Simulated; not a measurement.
# KMgH3 (Pm-3m): the gap up the ladder of methods, part 2 of 2

Aim: the gap of KMgH3 (Pm-3m) at several levels of theory on one structure, with the time that each takes.

Density functionals, hybrids and G0W0, plane waves, PAW. Known limits of the many-body steps: finite bands, screening cutoff and k mesh; no spin-orbit coupling in G0W0.

So far. Step 5 (PBE0 on the 4×4×4 mesh): Over mesh and listed points the gap is 4.188 eV, from k = (0.000, 0.500, 0.000) to k = (0.500, 0.500, 0.500). The least direct gap found is 6.468 eV, at k = (0.500, 0.500, 0.500). PBE0 against HSE06: 4.188 − 3.467 = +0.721 eV, with the same mesh, files and cutoff, and both edges at the same k points.

In doubt: masses and optical values from hybrid runs of this build are listed as unsure (step 7), which bears on the screening that GW takes from such a start.

## 7. G0W0@HSE06, 4×4×4 mesh, 194 empty bands, screening to 120 eV

This step: G0W0 on HSE06, plane waves, PAW.

Input file input.yaml:

```yaml
crystal:
  lattice:
    - [4.025, 0.0, 0.0]
    - [0.0, 4.025, 0.0]
    - [0.0, 0.0, 4.025]
  atoms:
    - { symbol: K, position: [0.0, 0.0, 0.0] }
    - { symbol: Mg, position: [0.5, 0.5, 0.5] }
    - { symbol: H, position: [0.0, 0.5, 0.5] }
    - { symbol: H, position: [0.5, 0.0, 0.5] }
    - { symbol: H, position: [0.5, 0.5, 0.0] }
kpoints:
  mp_grid: { grid: [4, 4, 4] }
hamiltonian:
  xc: hse06
scf:
  occupations: { method: fixed }
gw:
  n_empty_bands: 194
  ecut_chi: 120
  qp_bands: [v2, c2]
  qp_kpoints: band_edges
  screening: { model: contour_deformation }
```

On the command line:

```
$ dft run input.yaml --threads 3 --pin off --max-ram 92160MiB --backend cuda --events-out ev --progress --plain --runs-dir out --devices 1 --max-vram 13GiB
```

Numbers of over 12 decimals in the logs are rounded to 6 here.

What it wrote:

```text
GPUs: using 1 of 1 available (devices: 1).
[...]
GPU FFT provider: cuFFT
GPU libraries: cuBLAS 13.8.2, cuFFT 12.4.0, cuSOLVER 12.3.4
Crystal: 5 atoms, lattice volume = 65.208 Å³
Basis set: ecut = 420 eV, 1309 PW (Γ)
Bands: 16, of which v1, the nominal top of the filled ones, is band 11 counted from 1 (10 counted from 0)
Symmetry: 48 space group operations
[...]
k-points: 10 of 64
[...]
1    12      9.1586    -4.5180    -3.6400    -8.7958  0.8311     9.8006     9.7963  root
     1    13      9.1586    -4.5180    -3.6400    -8.7958  0.8311     9.8006     9.7963  root
[...]
9    10      0.1041   -14.8677     2.2330   -11.5741  0.7852    -0.9729    -0.9565  root
     9    11      0.1041   -14.8677     2.2330   -11.5741  0.7852    -0.9729    -0.9565  root
     9    12      5.8189    -5.4584    -3.2226    -9.2527  0.8395     6.3931     6.3906  root
     9    13      9.1630    -4.1740    -3.5756    -8.2498  0.8337     9.6657     9.6631  root
[key lines of the parts left out:]
Free energy (F): -3511.903043 eV
Fermi energy:    2.352412 eV
```

The job ended after 13 s (1 × NVIDIA H100 80GB HBM3 (shared by 6 runs) with 3 threads of AMD EPYC 7R13 (Zen 3), shared host; peak memory 1.2 GiB; 16 s of CPU time).

Numbers from this step:

```
bands summed                                    : 205
RPA ε∞ on this mesh (eigenvalues)               : 2.824, 2.824, 2.824
plane waves in the screening matrix             : 179
G0W0 gap over the corrected points              : 5.113 eV
k of the valence top                            : 0, 0, -0.5
k of the conduction bottom                      : -0.5, -0.5, -0.5
starting gap on the mesh                        : 3.467 eV
Z at the valence top                            : 0.8031
Z at the conduction bottom                      : 0.8395
least direct G0W0 gap over the corrected points : 7.347 eV
```

Over 7 of 10 irreducible mesh points the G0W0 gap is 5.113 eV, from k = (0.000, 0.000, -0.500) to k = (-0.500, -0.500, -0.500). The HSE06 gap of this run on the mesh is 3.467 eV. The two states that bound the G0W0 gap lie that far apart at the start, so the correction of the gap is 5.113 − 3.467 = +1.646 eV. G0W0@HSE06 against G0W0@LDA with 205 bands (a further run, in the table below): 5.113 − 4.294 = +0.819 eV, with the same mesh, files and cutoffs, and both edges at the same k points.

## 8. G0W0@r2SCAN, 4×4×4 mesh, 194 empty bands, screening to 120 eV

This step: G0W0 on r2SCAN, plane waves, PAW.

input.yaml: that of step 7 with these lines changed.

```diff
@@ -14,3 +14,3 @@
 hamiltonian:
-  xc: hse06
+  xc: r2scan
 scf:
```

What it wrote:

```text
GPUs: using 1 of 1 available (devices: 1).
[...]
GPU FFT provider: cuFFT
GPU libraries: cuBLAS 13.8.2, cuFFT 12.4.0, cuSOLVER 12.3.4
Crystal: 5 atoms, lattice volume = 65.208 Å³
Basis set: ecut = 500 eV, 1647 PW (Γ), exchange–correlation on 120×120×120 points (64 copies of the dense FFT grid, shifted against one another)
Bands: 16, of which v1, the nominal top of the filled ones, is band 11 counted from 1 (10 counted from 0)
[...]
1    13      9.0178    -4.5921    -3.7277    -9.0790  0.8207     9.7840     9.7770  root
[...]
9    10      0.6720   -14.9580     2.4548   -11.1181  0.7698    -0.7470    -0.7131  root
     9    11      0.6720   -14.9580     2.4548   -11.1181  0.7698    -0.7470    -0.7131  root
     9    12      5.8397    -5.4158    -3.2622    -9.2257  0.8292     6.3900     6.3874  root
     9    13      9.0585    -4.1788    -3.6476    -8.3899  0.8231     9.6258     9.6220  root
[key lines of the parts left out:]
SCF converged after 6 iterations
Free energy (F): -3518.514678 eV
Fermi energy:    2.729329 eV
```

Wall time 12 s (1 × NVIDIA H100 80GB HBM3 (shared by 6 runs) with 3 threads); peak memory 1.2 GiB; 14 s of CPU time.

Numbers from this step:

```yaml
bands_summed: 205
rpa_eps_infinity_on_this_mesh_eigenvalues: 2.950, 2.950, 2.950
plane_waves_in_the_screening_matrix: 179
g0w0_gap_over_the_corrected_points: 4.926 eV
k_of_the_valence_top: 0, 0, -0.5
k_of_the_conduction_bottom: -0.5, -0.5, -0.5
starting_gap_on_the_mesh: 3.110 eV
z_at_the_valence_top: 0.7886
z_at_the_conduction_bottom: 0.8292
least_direct_g0w0_gap_over_the_corrected_points: 7.101 eV
```

Over 7 of 10 irreducible mesh points the G0W0 gap is 4.926 eV, from k = (0.000, 0.000, -0.500) to k = (-0.500, -0.500, -0.500). The r2SCAN gap of this run on the mesh is 3.110 eV. The two states that bound the G0W0 gap lie that far apart at the start, so the correction of the gap is 4.926 − 3.110 = +1.816 eV. G0W0@r2SCAN against G0W0@HSE06 with 205 bands: 4.926 − 5.113 = −0.187 eV. The runs also differ in plane-wave cutoff (420 eV and 500 eV), so how much of this comes from the start alone is not known.

## 9. All levels together

Each gap is the least one over the points named; times are wall times on shared hosts, not benchmarks. A G0W0 time includes the run's own self-consistent start. Runs with listed points see these and the mesh alone, so an edge that moves elsewhere is missed. Rows marked * are further runs, not shown as steps, whose inputs differ from the G0W0 step on the same start in the columns given; solver thresholds can differ too. Symmetry makes (0.000, 0.500, 0.000) and (0.000, 0.000, -0.500) one point. Symmetry makes (0.500, 0.500, 0.500) and (-0.500, -0.500, -0.500) one point.

| level | mesh | files, cutoff | bands summed, screening | points | gap (eV) | valence top | conduction bottom | least direct gap (eV) | time |
| --- | --- | --- | --- | --- | --- | --- | --- | --- | --- |
| LDA | 6×6×6 | soft_2 PAW, 420 eV | - | mesh and path | 2.057 | (0.000, 0.500, 0.000) | (0.500, 0.500, 0.500) | 4.217 | 7.5 s |
| r2SCAN | 6×6×6 | soft_2 PAW, 500 eV | - | mesh and listed points | 3.110 | (0.000, 0.500, 0.000) | (0.500, 0.500, 0.500) | 5.168 | 6.5 s |
| HSE06 | 4×4×4 | soft_2 PAW, 420 eV | - | mesh and listed points | 3.467 | (0.000, 0.500, 0.000) | (0.500, 0.500, 0.500) | 5.715 | 12 s |
| PBE0 | 4×4×4 | soft_2 PAW, 420 eV | - | mesh and listed points | 4.188 | (0.000, 0.500, 0.000) | (0.500, 0.500, 0.500) | 6.468 | 19 s |
| G0W0@LDA* | 4×4×4 | soft_2 PAW, 420 eV | 79, 60 eV | 7 of 10 irreducible mesh points | 4.143 | (0.000, 0.000, -0.500) | (-0.500, -0.500, -0.500) | 6.366 | 4.1 s |
| G0W0@LDA* | 4×4×4 | soft_2 PAW, 420 eV | 205, 120 eV | 7 of 10 irreducible mesh points | 4.294 | (0.000, 0.000, -0.500) | (-0.500, -0.500, -0.500) | 6.423 | 6.9 s |
| G0W0@LDA | 4×4×4 | soft_2 PAW, 420 eV | 429, 200 eV | 7 of 10 irreducible mesh points | 4.381 | (0.000, 0.000, -0.500) | (-0.500, -0.500, -0.500) | 6.471 | 14 s |
| G0W0@HSE06 | 4×4×4 | soft_2 PAW, 420 eV | 205, 120 eV | 7 of 10 irreducible mesh points | 5.113 | (0.000, 0.000, -0.500) | (-0.500, -0.500, -0.500) | 7.347 | 13 s |
| G0W0@r2SCAN | 4×4×4 | soft_2 PAW, 500 eV | 205, 120 eV | 7 of 10 irreducible mesh points | 4.926 | (0.000, 0.000, -0.500) | (-0.500, -0.500, -0.500) | 7.101 | 12 s |

## 10. Outcome

```json
{"LDA, over mesh and path": "2.057 eV", "r2SCAN, over mesh and listed points": "3.110 eV", "HSE06, over mesh and listed points": "3.467 eV", "PBE0, over mesh and listed points": "4.188 eV", "G0W0@LDA (429 bands, 4×4×4), over 7 of 10 irreducible mesh points": "4.381 eV", "G0W0@HSE06, over 7 of 10 irreducible mesh points": "5.113 eV", "G0W0@r2SCAN, over 7 of 10 irreducible mesh points": "4.926 eV", "known limits": "finite bands, screening cutoff and k mesh; no spin-orbit coupling in G0W0"}
```

**Reading.** The rows run from 2.057 eV (LDA) to 5.113 eV (G0W0@HSE06). They differ in mesh, plane-wave cutoff, bands and screening cutoff of G0W0 and the points over which the gap was sought as well as in level, so only pairs that share these are like for like. PBE0 against HSE06: 4.188 − 3.467 = +0.721 eV, with the same mesh, files and cutoff, and both edges at the same k points. G0W0@HSE06 against G0W0@LDA with 205 bands: 5.113 − 4.294 = +0.819 eV, with the same mesh, files and cutoffs, and both edges at the same k points. G0W0@LDA (429 bands, 4×4×4) moves the gap of its own start on the mesh by 4.381 − 2.057 = +2.324 eV, between the same two levels. Both edges that LDA shows over mesh and path lie at k points where levels were corrected. Levels at other points were not corrected, so a lower G0W0 gap elsewhere in the zone is not ruled out. G0W0@HSE06 moves the gap of its own start on the mesh by 5.113 − 3.467 = +1.646 eV, between the same two levels. Both edges that HSE06 shows over mesh and listed points lie at k points where levels were corrected. Levels at other points were not corrected, so a lower G0W0 gap elsewhere in the zone is not ruled out. G0W0@r2SCAN moves the gap of its own start on the mesh by 4.926 − 3.110 = +1.816 eV, between the same two levels. Both edges that r2SCAN shows over mesh and listed points lie at k points where levels were corrected. Levels at other points were not corrected, so a lower G0W0 gap elsewhere in the zone is not ruled out. For G0W0@LDA: from 79 bands and 60 eV to 429 bands and 200 eV the gap moves by 4.381 − 4.143 = +0.238 eV (rung by rung 4.143, 4.294, 4.381 eV); bands and screening cutoff rise together, so their parts are not told apart. A line in one over the bands through the two highest rungs gives 4.381 + (4.381 − 4.294) × 205 / (429 − 205) = 4.461 eV, and through the pair below 4.294 + (4.294 − 4.143) × 79 / (205 − 79) = 4.389 eV. The two differ by 0.072 eV, not under the 0.030 eV asked, so the law does not hold well over these rungs and the limit is not known. The other G0W0 rows are shown at one basis each (205 bands), so their distance from the limit is not known here. The G0W0 runs are scalar-relativistic. This is the ideal cubic cell; tilts or off-centring, which many perovskites show locally, are not in it. No pair of G0W0 runs that differ in the mesh alone is shown (4×4×4 is a supercell whose nearest images lie 16 Å apart), so the error from the mesh is not known here. G0W0@LDA runs of this series with other atomic data on the same mesh, not shown as steps, give 4.295 eV (hard PAW, 800 eV, 205 bands, screening to 120 eV; the table's row with the same empty bands and screening cutoff has 4.294 eV); where bands and cutoffs differ too, the part of the files is not isolated.

[Paths, hosts, dates, memory and timing lines, banners, echoed tables and standing remarks are left out of the program output.]

[Logs are printed without paths, hosts, clocks, repeated set-up lines and the standing remarks that a program may print on its own settings, such as how far it seeks lower states.]

[Runs of the session that timed out or met a known fault of the program may be left out.]

[Cells called generated may have been cut or substituted from an entry of the Crystallography Open Database or the Materials Project.]

[Hosts, paths, dates, database ids (printed as entryN), source tags and the programs' standing remarks are cut or masked in the printed files.]

[Where an RPA ε∞ is given, it is that of the G0W0 mesh and is not shown converged in it. Names of k-points follow the symmetry that the program found, which can be lower than the space group named. Band edges on a path are those of the sampled points; other points can move an edge, and change direct to indirect where valleys lie close.]

[Hybrid gaps are those of their k-mesh and are not shown converged in it.]
